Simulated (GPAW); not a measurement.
# Quasiparticle gap of P2Ru (Pnnm) in GPAW

Wanted: ground state, empty states, screening and self-energy for P2Ru (Pnnm).

Main program and level: GPAW 26.7.0; LDA and many-body steps on it, plane waves.

Most raw output is cut from this account.

## 1. The starting structure

The structure is orthorhombic, space group Pnnm (No. 58). The conventional cell has a = 5.117 Å, b = 5.891 Å, c = 2.871 Å, α = 90.00°, β = 90.00°, γ = 90.00°. P has 1 P at 2.23 Å and 3 Ru at 2.35 to 2.37 Å nearest. Nearest to Ru lie 6 P at 2.35 to 2.37 Å. Farther neighbours are not listed.

The cell and positions come from the Crystallography Open Database and are kept as given unless a step says otherwise.

## 2. Ground state

This step: GPAW 26.7.0; DFT, LDA, plane waves, PAW.

The ground-state density comes first.

run.py reads:

```python
import json
import numpy as np
from gpaw.mpi import world
from ase import Atoms
from gpaw import GPAW, PW, FermiDirac

atoms = Atoms(['P', 'P', 'P', 'P', 'Ru', 'Ru'],
    cell=[[5.1169000000, 0.0000000000, 0.0000000000],
      [0.0000000000, 5.8915000000, 0.0000000000],
      [0.0000000000, 0.0000000000, 2.8709000000]],
    scaled_positions=[[0.1617000000, 0.3727000000, 0.0000000000],
      [0.8383000000, 0.6273000000, 0.0000000000],
      [0.6617000000, 0.1273000000, 0.5000000000],
      [0.3383000000, 0.8727000000, 0.5000000000],
      [0.0000000000, 0.0000000000, 0.0000000000],
      [0.5000000000, 0.5000000000, 0.5000000000]],
    pbc=(True, True, True))
calc = GPAW(mode=PW(450),
    xc='LDA',
    kpts={'size': (6, 4, 8), 'gamma': True},
    occupations=FermiDirac(0.001),
    nbands=-9,
    convergence={'density': 1e-6, 'bands': -3},
    maxiter=100,
    txt='gs.txt')
atoms.calc = calc
res = {'energy': atoms.get_potential_energy()}
kpts = calc.get_ibz_k_points()
res['kpts'] = kpts
res['eigenvalues'] = [calc.get_eigenvalues(kpt=k) for k in range(len(kpts))]
res['n_electrons'] = calc.get_number_of_electrons()
calc.write('gs.gpw')

if world.rank == 0:
    with open('result.json', 'w') as f:
        json.dump(res, f, default=lambda x: x.tolist())
```

Command:

```console
mpirun -n 8 gpaw python run.py
```

Run time: 13 s. Hardware: 8 MPI ranks of Arm Neoverse V2, shared host; peak memory 1.4 GiB.

Numbers from this step:

* total energy: -50.1153 eV
* gap: 0.4355 eV
* k of the valence top: 0, 0.5, 0.5
* k of the conduction bottom: 0, 0, 0.25
* least direct gap: 0.9311 eV

The gap is indirect, with the least direct gap 0.50 eV higher.

## 3. Bands along the symmetry lines

The cheap functional maps the bands first; the places of the edges decide which points the dearer methods must see.

run.py reads:

```python
import json
import numpy as np
from gpaw.mpi import world
from gpaw import GPAW

path = [[0.000000, 0.000000, 0.000000],
    [0.062500, 0.000000, 0.000000],
    [0.125000, 0.000000, 0.000000],
    [0.187500, 0.000000, 0.000000],
    [0.250000, 0.000000, 0.000000],
    [0.312500, 0.000000, 0.000000],
    [0.375000, 0.000000, 0.000000],
    [0.437500, 0.000000, 0.000000],
    [0.500000, 0.000000, 0.000000],
    [0.500000, 0.062500, 0.000000],
    [0.500000, 0.125000, 0.000000],
    [0.500000, 0.187500, 0.000000],
    [0.500000, 0.250000, 0.000000],
    [0.500000, 0.312500, 0.000000],
    [0.500000, 0.375000, 0.000000],
    [0.500000, 0.437500, 0.000000],
    [0.500000, 0.500000, 0.000000],
    [0.437500, 0.500000, 0.000000],
    [0.375000, 0.500000, 0.000000],
    [0.312500, 0.500000, 0.000000],
    [0.250000, 0.500000, 0.000000],
    [0.187500, 0.500000, 0.000000],
    [0.125000, 0.500000, 0.000000],
    [0.062500, 0.500000, 0.000000],
    [0.000000, 0.500000, 0.000000],
    [0.000000, 0.437500, 0.000000],
    [0.000000, 0.375000, 0.000000],
    [0.000000, 0.312500, 0.000000],
    [0.000000, 0.250000, 0.000000],
    [0.000000, 0.187500, 0.000000],
    [0.000000, 0.125000, 0.000000],
    [0.000000, 0.062500, 0.000000],
    [0.000000, 0.000000, 0.000000],
    [0.000000, 0.000000, 0.062500],
    [0.000000, 0.000000, 0.125000],
    [0.000000, 0.000000, 0.187500],
    [0.000000, 0.000000, 0.250000],
    [0.000000, 0.000000, 0.312500],
    [0.000000, 0.000000, 0.375000],
    [0.000000, 0.000000, 0.437500],
    [0.000000, 0.000000, 0.500000],
    [0.062500, 0.000000, 0.500000],
    [0.125000, 0.000000, 0.500000],
    [0.187500, 0.000000, 0.500000],
    [0.250000, 0.000000, 0.500000],
    [0.312500, 0.000000, 0.500000],
    [0.375000, 0.000000, 0.500000],
    [0.437500, 0.000000, 0.500000],
    [0.500000, 0.000000, 0.500000],
    [0.500000, 0.062500, 0.500000],
    [0.500000, 0.125000, 0.500000],
    [0.500000, 0.187500, 0.500000],
    [0.500000, 0.250000, 0.500000],
    [0.500000, 0.312500, 0.500000],
    [0.500000, 0.375000, 0.500000],
    [0.500000, 0.437500, 0.500000],
    [0.500000, 0.500000, 0.500000],
    [0.437500, 0.500000, 0.500000],
    [0.375000, 0.500000, 0.500000],
    [0.312500, 0.500000, 0.500000],
    [0.250000, 0.500000, 0.500000],
    [0.187500, 0.500000, 0.500000],
    [0.125000, 0.500000, 0.500000],
    [0.062500, 0.500000, 0.500000],
    [0.000000, 0.500000, 0.500000],
    [0.000000, 0.437500, 0.500000],
    [0.000000, 0.375000, 0.500000],
    [0.000000, 0.312500, 0.500000],
    [0.000000, 0.250000, 0.500000],
    [0.000000, 0.187500, 0.500000],
    [0.000000, 0.125000, 0.500000],
    [0.000000, 0.062500, 0.500000],
    [0.000000, 0.000000, 0.500000],
    [0.500000, 0.000000, 0.000000],
    [0.500000, 0.000000, 0.062500],
    [0.500000, 0.000000, 0.125000],
    [0.500000, 0.000000, 0.187500],
    [0.500000, 0.000000, 0.250000],
    [0.500000, 0.000000, 0.312500],
    [0.500000, 0.000000, 0.375000],
    [0.500000, 0.000000, 0.437500],
    [0.500000, 0.000000, 0.500000],
    [0.000000, 0.500000, 0.000000],
    [0.000000, 0.500000, 0.062500],
    [0.000000, 0.500000, 0.125000],
    [0.000000, 0.500000, 0.187500],
    [0.000000, 0.500000, 0.250000],
    [0.000000, 0.500000, 0.312500],
    [0.000000, 0.500000, 0.375000],
    [0.000000, 0.500000, 0.437500],
    [0.000000, 0.500000, 0.500000],
    [0.500000, 0.500000, 0.000000],
    [0.500000, 0.500000, 0.062500],
    [0.500000, 0.500000, 0.125000],
    [0.500000, 0.500000, 0.187500],
    [0.500000, 0.500000, 0.250000],
    [0.500000, 0.500000, 0.312500],
    [0.500000, 0.500000, 0.375000],
    [0.500000, 0.500000, 0.437500],
    [0.500000, 0.500000, 0.500000]]
calc = GPAW('gs.gpw').fixed_density(kpts=path,
    symmetry='off',
    nbands=36,
    convergence={'bands': 32},
    txt='bands.txt')
res = {}
kpts = calc.get_ibz_k_points()
res['kpts'] = kpts
res['eigenvalues'] = [calc.get_eigenvalues(kpt=k) for k in range(len(kpts))]
res['n_electrons'] = calc.get_number_of_electrons()

if world.rank == 0:
    with open('result.json', 'w') as f:
        json.dump(res, f, default=lambda x: x.tolist())
```

Command:

```console
mpirun -n 8 gpaw python run.py
```

It took 15 s on 8 MPI ranks; peak memory 1.6 GiB.

This step gave:

| Quantity | Value |
| --- | --- |
| gap | 0.4355 eV |
| k of the valence top | 0, 0.5, 0.5 |
| k of the conduction bottom | 0, 0, 0.25 |
| least direct gap | 1.226 eV |

The gap is 0.436 eV, as in the run before at this level.

The electronic bands at the labelled points (eV, zero at the top of the highest filled band):

| point | band 23 | band 24 | band 25 | band 26 | band 27 | band 28 | band 29 | band 30 |
| --- | --- | --- | --- | --- | --- | --- | --- | --- |
| Γ | -1.22 | -0.84 | -0.55 | -0.28 | 1.55 | 3.06 | 3.45 | 3.94 |
| halfway | -1.01 | -0.88 | -0.60 | -0.36 | 2.27 | 3.10 | 3.60 | 4.31 |
| X | -1.06 | -1.06 | -0.53 | -0.53 | 3.80 | 3.80 | 3.85 | 3.85 |
| halfway | -1.05 | -1.05 | -0.47 | -0.47 | 3.23 | 3.23 | 3.95 | 3.95 |
| S | -0.50 | -0.50 | -0.41 | -0.41 | 2.62 | 2.62 | 4.09 | 4.09 |
| halfway | -0.99 | -0.99 | -0.51 | -0.51 | 2.92 | 2.92 | 3.19 | 3.19 |
| Y | -0.63 | -0.63 | -0.62 | -0.62 | 2.75 | 2.75 | 3.06 | 3.06 |
| halfway | -1.14 | -0.83 | -0.60 | -0.46 | 1.99 | 3.09 | 3.23 | 3.57 |
| Γ | -1.22 | -0.84 | -0.55 | -0.28 | 1.55 | 3.06 | 3.45 | 3.94 |
| halfway | -1.38 | -1.31 | -1.06 | -0.89 | 0.44 | 0.78 | 3.11 | 3.17 |
| Z | -1.09 | -1.09 | -0.91 | -0.91 | 1.13 | 1.13 | 3.02 | 3.02 |
| halfway | -1.66 | -1.66 | -1.11 | -1.11 | 1.65 | 1.65 | 3.05 | 3.05 |
| U | -2.07 | -2.07 | -1.24 | -1.24 | 2.01 | 2.01 | 3.31 | 3.31 |
| halfway | -1.59 | -1.59 | -0.73 | -0.73 | 1.81 | 1.81 | 2.92 | 2.92 |
| R | -1.54 | -1.54 | -0.29 | -0.29 | 1.51 | 1.51 | 2.69 | 2.69 |
| halfway | -1.56 | -1.56 | -0.53 | -0.53 | 1.39 | 1.39 | 2.65 | 2.65 |
| T | -1.95 | -1.95 | 0.00 | 0.00 | 1.30 | 1.30 | 1.92 | 1.92 |
| halfway | -1.36 | -1.36 | -1.04 | -1.04 | 1.23 | 1.23 | 2.63 | 2.63 |
| Z | -1.09 | -1.09 | -0.91 | -0.91 | 1.13 | 1.13 | 3.02 | 3.02 |
| jump to X | -1.06 | -1.06 | -0.53 | -0.53 | 3.80 | 3.80 | 3.85 | 3.85 |
| halfway | -1.55 | -1.55 | -1.22 | -1.22 | 1.84 | 1.84 | 2.90 | 2.90 |
| U | -2.07 | -2.07 | -1.24 | -1.24 | 2.01 | 2.01 | 3.31 | 3.31 |
| jump to Y | -0.63 | -0.63 | -0.62 | -0.62 | 2.75 | 2.75 | 3.06 | 3.06 |
| halfway | -1.47 | -1.47 | -0.26 | -0.26 | 1.08 | 1.08 | 3.34 | 3.34 |
| T | -1.95 | -1.95 | 0.00 | 0.00 | 1.30 | 1.30 | 1.92 | 1.92 |
| jump to S | -0.50 | -0.50 | -0.41 | -0.41 | 2.62 | 2.62 | 4.09 | 4.09 |

## 4. Empty states on the mesh, 4×4×6 mesh, 112 bands

The sums over transitions need many empty states on a uniform mesh; this step solves for them.

run.py reads:

```python
import json
import numpy as np
from gpaw.mpi import world
from gpaw import GPAW

calc = GPAW('gs.gpw').fixed_density(kpts={'size': (4, 4, 6), 'gamma': True},
    nbands=130,
    convergence={'bands': 112},
    txt='nscf.txt')
calc.write('full.gpw', mode='all')
res = {}
kpts = calc.get_ibz_k_points()
res['kpts'] = kpts
res['eigenvalues'] = [calc.get_eigenvalues(kpt=k) for k in range(len(kpts))]
res['n_electrons'] = calc.get_number_of_electrons()

if world.rank == 0:
    with open('result.json', 'w') as f:
        json.dump(res, f, default=lambda x: x.tolist())
```

Command:

```console
mpirun -n 8 gpaw python run.py
```

Elapsed: 27 s, on 8 MPI ranks; peak memory 1.7 GiB.

Numbers from this step:

```
gap                                                           : 0.5268 eV
k of the valence top                                          : 0, 0.5, 0.5
k of the conduction bottom                                    : 0, 0, 0.1667
least direct gap                                              : 1.167 eV
k points computed                                             : 40
lowest point of the top converged band, above the valence top : 45.32 eV
```

On this mesh the gap is 0.527 eV. The earlier step found 0.436 eV, so this mesh misses an edge.

## 5. Screening and self-energy, 4×4×6 mesh, 102 bands, screening to 65 eV

G0W0 replaces the xc potential by the self-energy, built once from these orbitals. Only a window of levels is corrected, while the sums run over the empty bands that the input names.

This step: G0W0 on LDA, plane waves, PAW.

run.py reads:

```python
import json
import numpy as np
from gpaw.mpi import world
from gpaw.response.g0w0 import G0W0

gw = G0W0('full.gpw',
    filename='gw',
    kpts=[0, 1, 5, 11],
    bands=(24, 28),
    ecut=65,
    nbands=102,
    integrate_gamma='WS',
    ppa=True)
gw.calculate()
res = {mode: {k: v for k, v in r.items() if k != 'sigma_eskwn'}
       for mode, r in gw.all_results.items()}

if world.rank == 0:
    with open('result.json', 'w') as f:
        json.dump(res, f, default=lambda x: x.tolist())
```

Command:

```console
mpirun -n 8 gpaw python run.py
```

The job ended after 2.1 min (8 MPI ranks; peak memory 3 GiB; 17 min of CPU time).

Numbers from this step:

```yaml
g0w0_gap_on_the_mesh: 0.7457 eV
least_direct_g0w0_gap_on_the_computed_points: 1.281 eV
z_at_the_valence_top: 0.7650
z_at_the_conduction_bottom: 0.7839
starting_gap_on_the_mesh: 0.5268 eV
k_of_the_valence_top: 0, 0, 0
k_of_the_conduction_bottom: 0, 0, 0.1667
```

The gap on the mesh goes from 0.53 eV to 0.75 eV, a correction of +0.22 eV. The start differs from the 0.44 eV found before because the two sample other k points.

Limits: finite bands, cutoff and mesh; no spin polarisation; d states lean on the start; no spin-orbit coupling; coarse k mesh. v1 is the top filled band, c1 the lowest empty one. Levels before and after the correction, in eV, zero at the valence-band top of each column:

|  | conduction bottom | valence top |
| --- | --- | --- |
| Kohn-Sham | 0.53 | 0.00 |
| G0W0 | 0.75 | 0.00 |

|  | level | energy (eV) |
| --- | --- | --- |
| Kohn-Sham | Γ v2 | -0.545 |
| Kohn-Sham | Γ v1 | -0.280 |
| Kohn-Sham | Γ c1 | 1.554 |
| Kohn-Sham | Γ c2 | 3.063 |
| Kohn-Sham | (0 0 0.167) v2 | -1.152 |
| Kohn-Sham | (0 0 0.167) v1 | -0.688 |
| Kohn-Sham | (0 0 0.167) c1 | 0.527 |
| Kohn-Sham | (0 0 0.167) c2 | 1.401 |
| G0W0 | Γ v2 | -0.308 |
| G0W0 | Γ v1 | 0.000 |
| G0W0 | Γ c1 | 1.455 |
| G0W0 | Γ c2 | 3.094 |
| G0W0 | (0 0 0.167) v2 | -1.024 |
| G0W0 | (0 0 0.167) v1 | -0.586 |
| G0W0 | (0 0 0.167) c1 | 0.746 |
| G0W0 | (0 0 0.167) c2 | 1.423 |

## 6. Where the time went

Times are wall times on 8 MPI ranks of Arm Neoverse V2, shared host, good to a factor of about two.

| step | time | share | memory (GiB) |
| --- | --- | --- | --- |
| ground state | 13 s | 7 % | 1.4 |
| bands along the symmetry lines | 15 s | 9 % | 1.6 |
| empty states on the mesh | 27 s | 15 % | 1.7 |
| screening and self-energy | 2.1 min | 69 % | 3.0 |

## 7. Summary of results

```yaml
lda_gap: 0.44 eV, indirect
g0w0_gap_on_the_mesh: 0.75 eV
g0w0_gap_over_the_zone_rigid_shift: 0.65 eV
gw_settings: 4×4×6 mesh, 102 bands, screening to 65 eV, Godby-Needs plasmon pole
known_limits: not at the basis limit; no spin polarisation; d states lean on the start; no spin-orbit coupling; coarse k mesh
```

**Reading.** G0W0 moves the gap on the mesh from 0.53 eV to 0.75 eV (+0.22 eV), with Z of 0.76 and 0.78 at the edges. The mesh misses the band edges by 0.09 eV in all; a rigid shift gives 0.65 eV for the zone. The dearest step here is «screening and self-energy». Bands and cutoff are finite, so the gap is not at the basis limit. The miss can reach some tenths of an eV and take either sign; the mesh is an error of its own. These stock PAW sets were not made for GW. A denser mesh or path gives a starting gap of 0.44 eV: the GW mesh misses a band edge, so its gaps are not the fundamental one. The 4×4×6 mesh is coarse for this cell, which bears on the long-range parts of exchange and screening. The runs have no spin polarisation. For a closed low-spin shell that is the natural state; where a d or f shell is open it is a constraint, and the gap is then not the crystal's own. With d states at the gap, one-shot GW leans hard on its start. The many-body steps are scalar-relativistic: spin-orbit coupling is not in them.

[Paths, hosts, dates, memory and timing lines, banners, echoed tables and standing remarks are left out of the program output.]

[Logs are printed without paths, hosts, clocks, repeated set-up lines and the standing remarks that a program may print on its own settings, such as how far it seeks lower states.]

[Runs of the session that timed out or met a known fault of the program may be left out.]

[Hosts, paths, dates, database ids (printed as entryN), source tags and the programs' standing remarks are cut or masked in the printed files.]
